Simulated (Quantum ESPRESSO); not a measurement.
**KF (Carobbiite): deformation potentials from strained cells**

Aim: how do the band edges of KF (Carobbiite) move and split under small strains? The cell was relaxed beforehand at this level; its volume lies 4.0 % over that of the starting entry.

Calculated with Quantum ESPRESSO 7.5; DFT PBE, scalar-relativistic, plane waves, PseudoDojo stringent norm-conserving pseudopotentials.

## Step 1: The starting structure

It takes space group Fm-3m (No. 225, cubic). The conventional cell has a = 5.415 Å, b = 5.415 Å, c = 5.415 Å, α = 90.00°, β = 90.00°, γ = 90.00°. K has 6 F at 2.71 Å nearest. F has 6 K at 2.71 Å nearest. Farther neighbours and most contacts between anions are not listed.

As a file:

```cif
data_structure
_symmetry_space_group_name_H-M 'Fm-3m'
_symmetry_Int_Tables_number 225
_cell_length_a 5.4145
_cell_length_b 5.4145
_cell_length_c 5.4145
_cell_angle_alpha 90.000
_cell_angle_beta 90.000
_cell_angle_gamma 90.000
_cell_volume 158.74
loop_
_atom_site_label
_atom_site_type_symbol
_atom_site_symmetry_multiplicity
_atom_site_Wyckoff_symbol
_atom_site_fract_x
_atom_site_fract_y
_atom_site_fract_z
_atom_site_occupancy
K1 K 4 a 0.00000 0.00000 0.00000 1
F1 F 4 b 0.50000 0.00000 0.00000 1
```

## Step 2: Ground state

The self-consistent density of the unstrained cell, on which its band runs build.

Contents of scf.in:

```
&control
   calculation = 'scf'
   prefix = 'x'
   outdir = './tmp'
   pseudo_dir = './pseudo'
   tprnfor = .true.
   tstress = .true.
/
&system
   ibrav = 0
   nat = 2
   ntyp = 2
   ecutwfc = 84.0
   occupations = 'fixed'
   nbnd = 10
/
&electrons
   conv_thr = 1.0d-12
   mixing_beta = 0.7
   electron_maxstep = 100
/
ATOMIC_SPECIES
 K      39.0983  K.upf
 F      18.9984  F.upf
CELL_PARAMETERS angstrom
     0.000000000    2.707274737    2.707274737
     2.707274737    0.000000000    2.707274737
     2.707274737    2.707274737    0.000000000
ATOMIC_POSITIONS crystal
 K      0.000000000   0.000000000   0.000000000
 F      0.500000000   0.500000000   0.500000000
K_POINTS automatic
 6 6 6 0 0 0
```

Command:

```sh
> OMP_NUM_THREADS=1 mpirun -n 4 pw.x -nk 4 -in scf.in > scf.out
```

Output:

```text
Program PWSCF v.7.5

     This program is part of the open-source Quantum ESPRESSO suite
     for quantum simulation of materials; please cite
         "P. Giannozzi et al., J. Phys.:Condens. Matter 21 395502 (2009);
         "P. Giannozzi et al., J. Phys.:Condens. Matter 29 465901 (2017);
         "P. Giannozzi et al., J. Chem. Phys. 152 154105 (2020);
     in publications or presentations arising from this work. More details at

     Message from routine setup:
[...]
Total force =     0.000000     Total SCF correction =     0.000000

     Computing stress (Cartesian axis) and pressure

          total   stress  (Ry/bohr**3)                   (kbar)     P=        0.18
   0.00000120   0.00000000   0.00000000            0.18        0.00        0.00
   0.00000000   0.00000120   0.00000000            0.00        0.18        0.00
   0.00000000   0.00000000   0.00000120            0.00        0.00        0.18

     Writing all to output data dir ./tmp/x.save/ :
     XML data file, charge density, pseudopotentials, collected wavefunctions

   JOB DONE.
[key lines of the parts left out:]
!    total energy              =    -109.64947052 Ry
convergence has been achieved in  11 iterations
```

Wall time 4.9 s (4 MPI ranks of Arm Neoverse V1, shared host); peak memory 0.08 GiB.

This step gave:

| Property | Result |
| --- | --- |
| free energy | -1491.8570 eV |
| energy per atom | -745.9285 eV |
| volume per atom | 19.84 Å³ |
| pressure | 0.018 GPa |
| gap on the ground-state mesh | 5.994 eV |

At this level the gap is 5.99 eV on the k-mesh of the self-consistent run, which can miss the band edges.

## Step 3: Effective masses

Central differences along 13 directions give the curvature at each extremum. Two step lengths are used, which the caption names.

Contents of bands.in:

```
&control
  verbosity = 'high'
   calculation = 'bands'
   prefix = 'x'
   outdir = './tmp'
   pseudo_dir = './pseudo'
/
&system
  nbnd = 16
   ibrav = 0
   nat = 2
   ntyp = 2
   ecutwfc = 84.0
   occupations = 'fixed'
/
&electrons
  diago_full_acc = .true.
  diago_thr_init = 1.0d-9
   conv_thr = 1.0d-12
   mixing_beta = 0.7
   electron_maxstep = 100
/
ATOMIC_SPECIES
 K      39.0983  K.upf
 F      18.9984  F.upf
CELL_PARAMETERS angstrom
     0.000000000    2.707274737    2.707274737
     2.707274737    0.000000000    2.707274737
     2.707274737    2.707274737    0.000000000
ATOMIC_POSITIONS crystal
 K      0.000000000   0.000000000   0.000000000
 F      0.500000000   0.500000000   0.500000000
K_POINTS crystal
 159
   0.000000000  0.000000000  0.000000000 1
   0.000000000  0.003447009  0.003447009 1
   0.003447009  0.000000000  0.003447009 1
   0.003447009  0.003447009  0.000000000 1
   0.002437404  0.002437404  0.004874807 1
  -0.002437404  0.002437404  0.000000000 1
   0.002437404  0.004874807  0.002437404 1
  -0.002437404  0.000000000  0.002437404 1
      [... 151 more points cut here ...]
```

Command:

```sh
> OMP_NUM_THREADS=1 mpirun -n 4 pw.x -nk 4 -in bands.in > bands.out
```

Output:

```text
[banner, memory and clock lines left out]
Program PWSCF v.7.5

     Atomic positions and unit cell read from directory:
     ./tmp/x.save/

     Message from routine setup:
     using ibrav=0 with symmetry is DISCOURAGED, use correct ibrav instead

     G-vector sticks info

     bravais-lattice index     =            0
     lattice parameter (alat)  =       7.2351  a.u.
     unit-cell volume          =     267.8080 (a.u.)^3
     number of atoms/cell      =            2
     number of atomic types    =            2
     number of electrons       =        16.00
[...]
k = 0.0049 0.0000-0.0000 (  3479 PWs)   bands (ev):

   -24.9606 -17.3097  -8.2374  -8.2374  -8.2374   1.2683   1.2685   1.2685
[...]
k = 0.0000 0.0049-0.0000 (  3479 PWs)   bands (ev):

[...]
k =-0.0000 0.0000 0.0049 (  3479 PWs)   bands (ev):

[...]
[... levels at further points cut ...]
          k =-0.6790-0.0281-0.0281 (  3472 PWs)   bands (ev):

   -24.8650 -17.3196  -8.7211  -8.4229  -8.4205   1.0392   1.1972   1.2016
     9.4899  11.3673  12.7436  14.5712  15.0824  15.1490  16.6083  18.3079

     XML data file, pseudopotentials, collected wavefunctions
```

The job ended after 40 s (4 MPI ranks; peak memory 0.09 GiB; 2.7 min of CPU time).

Numbers from this step:

| Item | Value |
| --- | --- |
| gap | 5.994 eV |
| least direct gap at the extrema | 5.994 eV |

Principal masses from central differences at 0.008 and 0.03 1/Å; none where several bands meet, where no mass tensor could be fitted or where the gap at the point is too small for a parabola; 0.04 and 0.08 1/Å away from Γ, extrapolated to zero step, since the plane-wave count jumps with k. Band extrema:

| band | point | k1 | k2 | k3 | valleys in the zone | degeneracy | E - E_VBM (eV) | direct gap there (eV) | m1 (m_e) | m2 (m_e) | m3 (m_e) | DOS mass of one valley (m_e) | conductivity mass (m_e) | non-parabolicity (1/eV) |
| --- | --- | --- | --- | --- | --- | --- | --- | --- | --- | --- | --- | --- | --- | --- |
| conduction | Γ | 0 | 0 | 0 | 1 | 1 | 5.994 | 5.994 | 0.552 | 0.552 | 0.552 | 0.552 | 0.552 | - |
| valence | Γ | 0 | 0 | 0 | 1 | 3 | 0 | 5.994 | - | - | - | - | - | - |
| valence | X | 0 | -0.5 | -0.5 | 3 | 2 | -0.0631 | 8.257 | - | - | - | - | - | - |

The refined gap is 5.994 eV, within a few meV of the value on the ground-state mesh. The valence top is threefold here, which spin–orbit coupling would split.

## Step 4: Ground state of the strained cell: uniform, +1 %

Uniform scaling of the cell gives the volume potentials and the stiffness against it.

The cell differs from the one that the last finished run ended in (a 3.829 → 3.867 Å, b 3.829 → 3.867 Å, c 3.829 → 3.867 Å).

Changes to scf.in since step 2:

```diff
@@ -17,3 +17,3 @@
 &electrons
-   conv_thr = 1.0d-12
+   conv_thr = 1.0d-10
    mixing_beta = 0.7
@@ -25,5 +25,5 @@
 CELL_PARAMETERS angstrom
-     0.000000000    2.707274737    2.707274737
-     2.707274737    0.000000000    2.707274737
-     2.707274737    2.707274737    0.000000000
+     0.000000000    2.734347484    2.734347484
+     2.734347484    0.000000000    2.734347484
+     2.734347484    2.734347484    0.000000000
 ATOMIC_POSITIONS crystal
```

Command:

```sh
> OMP_NUM_THREADS=1 mpirun -n 4 pw.x -nk 4 -in scf.in > scf.out
```

Output:

```text
[banner, memory and clock lines left out]
Program PWSCF v.7.5

     Message from routine setup:
     using ibrav=0 with symmetry is DISCOURAGED, use correct ibrav instead

     G-vector sticks info

     bravais-lattice index     =            0
     lattice parameter (alat)  =       7.3075  a.u.
     unit-cell volume          =     275.9229 (a.u.)^3
     number of atoms/cell      =            2
     number of atomic types    =            2
     number of electrons       =        16.00
[...]
atom    2 type  2   force =    -0.00000000    0.00000000   -0.00000000

     Total force =     0.000000     Total SCF correction =     0.000000

     Computing stress (Cartesian axis) and pressure

          total   stress  (Ry/bohr**3)                   (kbar)     P=       -7.93
  -0.00005392   0.00000000  -0.00000000           -7.93        0.00       -0.00
  -0.00000000  -0.00005392  -0.00000000           -0.00       -7.93       -0.00
  -0.00000000  -0.00000000  -0.00005392           -0.00       -0.00       -7.93

     XML data file, charge density, pseudopotentials, collected wavefunctions
[key lines of the parts left out:]
!    total energy              =    -109.64925439 Ry
convergence has been achieved in  10 iterations
```

It took 5.5 s on 4 MPI ranks; peak memory 0.39 GiB.

The run ends at a pressure of -0.79 GPa.

## Step 5: Strained cell: uniform, +1 %

The levels at the band extrema in this cell.

Contents of bands.in:

```
&control
  verbosity = 'high'
   calculation = 'bands'
   prefix = 'x'
   outdir = './tmp'
   pseudo_dir = './pseudo'
/
&system
  nbnd = 16
   ibrav = 0
   nat = 2
   ntyp = 2
   ecutwfc = 84.0
   occupations = 'fixed'
/
&electrons
  diago_full_acc = .true.
  diago_thr_init = 1.0d-9
   conv_thr = 1.0d-10
   mixing_beta = 0.7
   electron_maxstep = 100
/
ATOMIC_SPECIES
 K      39.0983  K.upf
 F      18.9984  F.upf
CELL_PARAMETERS angstrom
     0.000000000    2.734347484    2.734347484
     2.734347484    0.000000000    2.734347484
     2.734347484    2.734347484    0.000000000
ATOMIC_POSITIONS crystal
 K      0.000000000   0.000000000   0.000000000
 F      0.500000000   0.500000000   0.500000000
K_POINTS crystal
 2
   0.000000000  0.000000000  0.000000000 1
   0.000000000  0.000000000  0.000000000 1
```

Command:

```sh
> OMP_NUM_THREADS=1 mpirun -n 4 pw.x -nk 4 -in bands.in > bands.out
```

Output:

```text
[banner, memory and clock lines left out]
Program PWSCF v.7.5

     Atomic positions and unit cell read from directory:
     ./tmp/x.save/

     Message from routine setup:
     using ibrav=0 with symmetry is DISCOURAGED, use correct ibrav instead

     Message from routine divide_et_impera:
     suboptimal parallelization: some nodes have no k-points

     G-vector sticks info

     bravais-lattice index     =            0
     lattice parameter (alat)  =       7.3075  a.u.
     unit-cell volume          =     275.9229 (a.u.)^3
     number of atoms/cell      =            2
[...]
Band Structure Calculation
     Davidson diagonalization with overlap

     Computing kpt #:     1  of     1 on this pool

     ethr =  1.00E-09,  avg # of iterations = 31.0

     End of band structure calculation

          k = 0.0000 0.0000 0.0000 (  3647 PWs)   bands (ev):

   -25.2437 -17.4897  -8.5383  -8.5383  -8.5383   1.0743   1.0743   1.0743
     6.9203  11.5654  11.5654  11.5654  13.1060  13.1060  17.5187  24.3099

          k = 0.0000 0.0000 0.0000 (  3647 PWs)   bands (ev):

   -25.2437 -17.4897  -8.5383  -8.5383  -8.5383   1.0743   1.0743   1.0743
     6.9203  11.5654  11.5654  11.5654  13.1060  13.1060  17.5187  24.3099

     XML data file, pseudopotentials, collected wavefunctions
```

The job ended after 1.7 s (4 MPI ranks; peak memory 0.39 GiB).

From the highest filled level of the list; bands 1 to 8 are filled. Levels at the listed points:

| k1 | k2 | k3 | band 6 (eV) | band 7 (eV) | band 8 (eV) | band 9 (eV) | band 10 (eV) | band 11 (eV) |
| --- | --- | --- | --- | --- | --- | --- | --- | --- |
| 0 | 0 | 0 | 0 | 0 | 0 | 5.846 | 10.49 | 10.49 |
| 0 | 0 | 0 | 0 | 0 | 0 | 5.846 | 10.49 | 10.49 |

## Step 6: Ground state of the strained cell: uniform, -1 %

The same strain reversed: the difference of the two runs gives the linear term.

The cell differs from the one that the last finished run ended in (a 3.867 → 3.790 Å, b 3.867 → 3.790 Å, c 3.867 → 3.790 Å).

Changes to scf.in since step 4:

```diff
@@ -25,5 +25,5 @@
 CELL_PARAMETERS angstrom
-     0.000000000    2.734347484    2.734347484
-     2.734347484    0.000000000    2.734347484
-     2.734347484    2.734347484    0.000000000
+     0.000000000    2.680201990    2.680201990
+     2.680201990    0.000000000    2.680201990
+     2.680201990    2.680201990    0.000000000
 ATOMIC_POSITIONS crystal
```

Command:

```sh
> OMP_NUM_THREADS=1 mpirun -n 4 pw.x -nk 4 -in scf.in > scf.out
```

Output:

```text
[banner, memory and clock lines left out]
Program PWSCF v.7.5

     Message from routine setup:
     using ibrav=0 with symmetry is DISCOURAGED, use correct ibrav instead

     G-vector sticks info

     bravais-lattice index     =            0
     lattice parameter (alat)  =       7.1628  a.u.
     unit-cell volume          =     259.8539 (a.u.)^3
     number of atoms/cell      =            2
     number of atomic types    =            2
     number of electrons       =        16.00
[...]
atom    2 type  2   force =    -0.00000000    0.00000000    0.00000000

     Total force =     0.000000     Total SCF correction =     0.000000

     Computing stress (Cartesian axis) and pressure

          total   stress  (Ry/bohr**3)                   (kbar)     P=        9.64
   0.00006553  -0.00000000   0.00000000            9.64       -0.00        0.00
  -0.00000000   0.00006553   0.00000000           -0.00        9.64        0.00
   0.00000000   0.00000000   0.00006553            0.00        0.00        9.64

     XML data file, charge density, pseudopotentials, collected wavefunctions
[key lines of the parts left out:]
!    total energy              =    -109.64920811 Ry
convergence has been achieved in  10 iterations
```

Run time: 5.4 s. Hardware: 4 MPI ranks; peak memory 0.39 GiB.

The run ends at a pressure of 0.96 GPa.

## Step 7: Strained cell: uniform, -1 %

Changes to bands.in since step 5:

```diff
@@ -26,5 +26,5 @@
 CELL_PARAMETERS angstrom
-     0.000000000    2.734347484    2.734347484
-     2.734347484    0.000000000    2.734347484
-     2.734347484    2.734347484    0.000000000
+     0.000000000    2.680201990    2.680201990
+     2.680201990    0.000000000    2.680201990
+     2.680201990    2.680201990    0.000000000
 ATOMIC_POSITIONS crystal
```

Command:

```sh
> OMP_NUM_THREADS=1 mpirun -n 4 pw.x -nk 4 -in bands.in > bands.out
```

Output:

```text
[banner, memory and clock lines left out]
Program PWSCF v.7.5

     Atomic positions and unit cell read from directory:
     ./tmp/x.save/

     Message from routine setup:
     using ibrav=0 with symmetry is DISCOURAGED, use correct ibrav instead

     Message from routine divide_et_impera:
     suboptimal parallelization: some nodes have no k-points

     G-vector sticks info

     bravais-lattice index     =            0
     lattice parameter (alat)  =       7.1628  a.u.
     unit-cell volume          =     259.8539 (a.u.)^3
     number of atoms/cell      =            2
[...]
Band Structure Calculation
     Davidson diagonalization with overlap

     Computing kpt #:     1  of     1 on this pool

     ethr =  1.00E-09,  avg # of iterations = 19.0

     End of band structure calculation

          k = 0.0000 0.0000 0.0000 (  3383 PWs)   bands (ev):

   -24.6695 -17.1197  -7.9261  -7.9261  -7.9261   1.4728   1.4728   1.4728
     7.6218  12.1389  12.1389  12.1389  13.7542  13.7542  18.3095  25.6300

          k = 0.0000 0.0000 0.0000 (  3383 PWs)   bands (ev):

   -24.6695 -17.1197  -7.9261  -7.9261  -7.9261   1.4728   1.4728   1.4728
     7.6218  12.1389  12.1389  12.1389  13.7542  13.7542  18.3095  25.6300

     XML data file, pseudopotentials, collected wavefunctions
```

Wall time 1.4 s (4 MPI ranks); peak memory 0.39 GiB.

From the highest filled level of the list; bands 1 to 8 are filled. Levels at the listed points:

| k1 | k2 | k3 | band 6 (eV) | band 7 (eV) | band 8 (eV) | band 9 (eV) | band 10 (eV) | band 11 (eV) |
| --- | --- | --- | --- | --- | --- | --- | --- | --- |
| 0 | 0 | 0 | 0 | 0 | 0 | 6.149 | 10.67 | 10.67 |
| 0 | 0 | 0 | 0 | 0 | 0 | 6.149 | 10.67 | 10.67 |

## Step 8: Ground state of the strained cell: along z, +1 %

A stretch along z lowers the symmetry: it can split degenerate edges and shift valleys on the z axis against those on x and y.

The cell differs from the one that the last finished run ended in (a 3.790 → 3.848 Å, b 3.790 → 3.848 Å, c 3.790 → 3.829 Å, γ 60.0 → 59.7°).

Changes to scf.in since step 6:

```diff
@@ -25,5 +25,5 @@
 CELL_PARAMETERS angstrom
-     0.000000000    2.680201990    2.680201990
-     2.680201990    0.000000000    2.680201990
-     2.680201990    2.680201990    0.000000000
+     0.000000000    2.707274737    2.734347484
+     2.707274737    0.000000000    2.734347484
+     2.707274737    2.707274737    0.000000000
 ATOMIC_POSITIONS crystal
```

Command:

```sh
> OMP_NUM_THREADS=1 mpirun -n 4 pw.x -nk 4 -in scf.in > scf.out
```

Output:

```text
[banner, memory and clock lines left out]
Program PWSCF v.7.5

     Message from routine setup:
     using ibrav=0 with symmetry is DISCOURAGED, use correct ibrav instead

     G-vector sticks info

     bravais-lattice index     =            0
     lattice parameter (alat)  =       7.2714  a.u.
     unit-cell volume          =     270.4861 (a.u.)^3
     number of atoms/cell      =            2
     number of atomic types    =            2
     number of electrons       =        16.00
[...]
atom    2 type  2   force =     0.00000000    0.00000000    0.00000000

     Total force =     0.000000     Total SCF correction =     0.000000

     Computing stress (Cartesian axis) and pressure

          total   stress  (Ry/bohr**3)                   (kbar)     P=       -2.59
  -0.00000820  -0.00000000  -0.00000000           -1.21       -0.00       -0.00
  -0.00000000  -0.00000820   0.00000000           -0.00       -1.21        0.00
  -0.00000000  -0.00000000  -0.00003634           -0.00       -0.00       -5.35

     XML data file, charge density, pseudopotentials, collected wavefunctions
[key lines of the parts left out:]
!    total energy              =    -109.64942372 Ry
convergence has been achieved in  10 iterations
```

Run time: 8.2 s. Hardware: 4 MPI ranks; peak memory 0.39 GiB; 33 s of CPU time.

The run ends at a pressure of -0.26 GPa.

## Step 9: Strained cell: along z, +1 %

Changes to bands.in since step 7:

```diff
@@ -26,5 +26,5 @@
 CELL_PARAMETERS angstrom
-     0.000000000    2.680201990    2.680201990
-     2.680201990    0.000000000    2.680201990
-     2.680201990    2.680201990    0.000000000
+     0.000000000    2.707274737    2.734347484
+     2.707274737    0.000000000    2.734347484
+     2.707274737    2.707274737    0.000000000
 ATOMIC_POSITIONS crystal
```

Command:

```sh
> OMP_NUM_THREADS=1 mpirun -n 4 pw.x -nk 4 -in bands.in > bands.out
```

Output:

```text
[banner, memory and clock lines left out]
Program PWSCF v.7.5

     Atomic positions and unit cell read from directory:
     ./tmp/x.save/

     Message from routine setup:
     using ibrav=0 with symmetry is DISCOURAGED, use correct ibrav instead

     Message from routine divide_et_impera:
     suboptimal parallelization: some nodes have no k-points

     G-vector sticks info

     bravais-lattice index     =            0
     lattice parameter (alat)  =       7.2714  a.u.
     unit-cell volume          =     270.4861 (a.u.)^3
     number of atoms/cell      =            2
[...]
Band Structure Calculation
     Davidson diagonalization with overlap

     Computing kpt #:     1  of     1 on this pool

     ethr =  1.00E-09,  avg # of iterations = 39.0

     End of band structure calculation

          k = 0.0000 0.0000 0.0000 (  3519 PWs)   bands (ev):

   -25.0552 -17.3707  -8.3409  -8.3369  -8.3369   1.1953   1.2067   1.2067
     7.1466  11.7179  11.7710  11.7710  13.2736  13.3631  17.7782  24.5967

          k = 0.0000 0.0000 0.0000 (  3519 PWs)   bands (ev):

   -25.0552 -17.3707  -8.3409  -8.3369  -8.3369   1.1953   1.2067   1.2067
     7.1466  11.7179  11.7710  11.7710  13.2736  13.3631  17.7782  24.5967

     XML data file, pseudopotentials, collected wavefunctions
```

The job ended after 1.7 s (4 MPI ranks; peak memory 0.39 GiB; 6.6 s of CPU time).

From the highest filled level of the list; bands 1 to 8 are filled. Levels at the listed points:

| k1 | k2 | k3 | band 6 (eV) | band 7 (eV) | band 8 (eV) | band 9 (eV) | band 10 (eV) | band 11 (eV) |
| --- | --- | --- | --- | --- | --- | --- | --- | --- |
| 0 | 0 | 0 | -0.0114 | 0 | 0 | 5.94 | 10.51 | 10.56 |
| 0 | 0 | 0 | -0.0114 | 0 | 0 | 5.94 | 10.51 | 10.56 |

(Part 1 of 2 ends here.)

[Launcher and loader lines and one remark on files are left out of these logs.]

[Logs are printed without paths, hosts, clocks, repeated set-up lines and the standing remarks that a program may print on its own settings, such as how far it seeks lower states.]

[Hosts, paths, dates, database ids (printed as entryN), source tags and the programs' standing remarks are cut or masked in the printed files.]
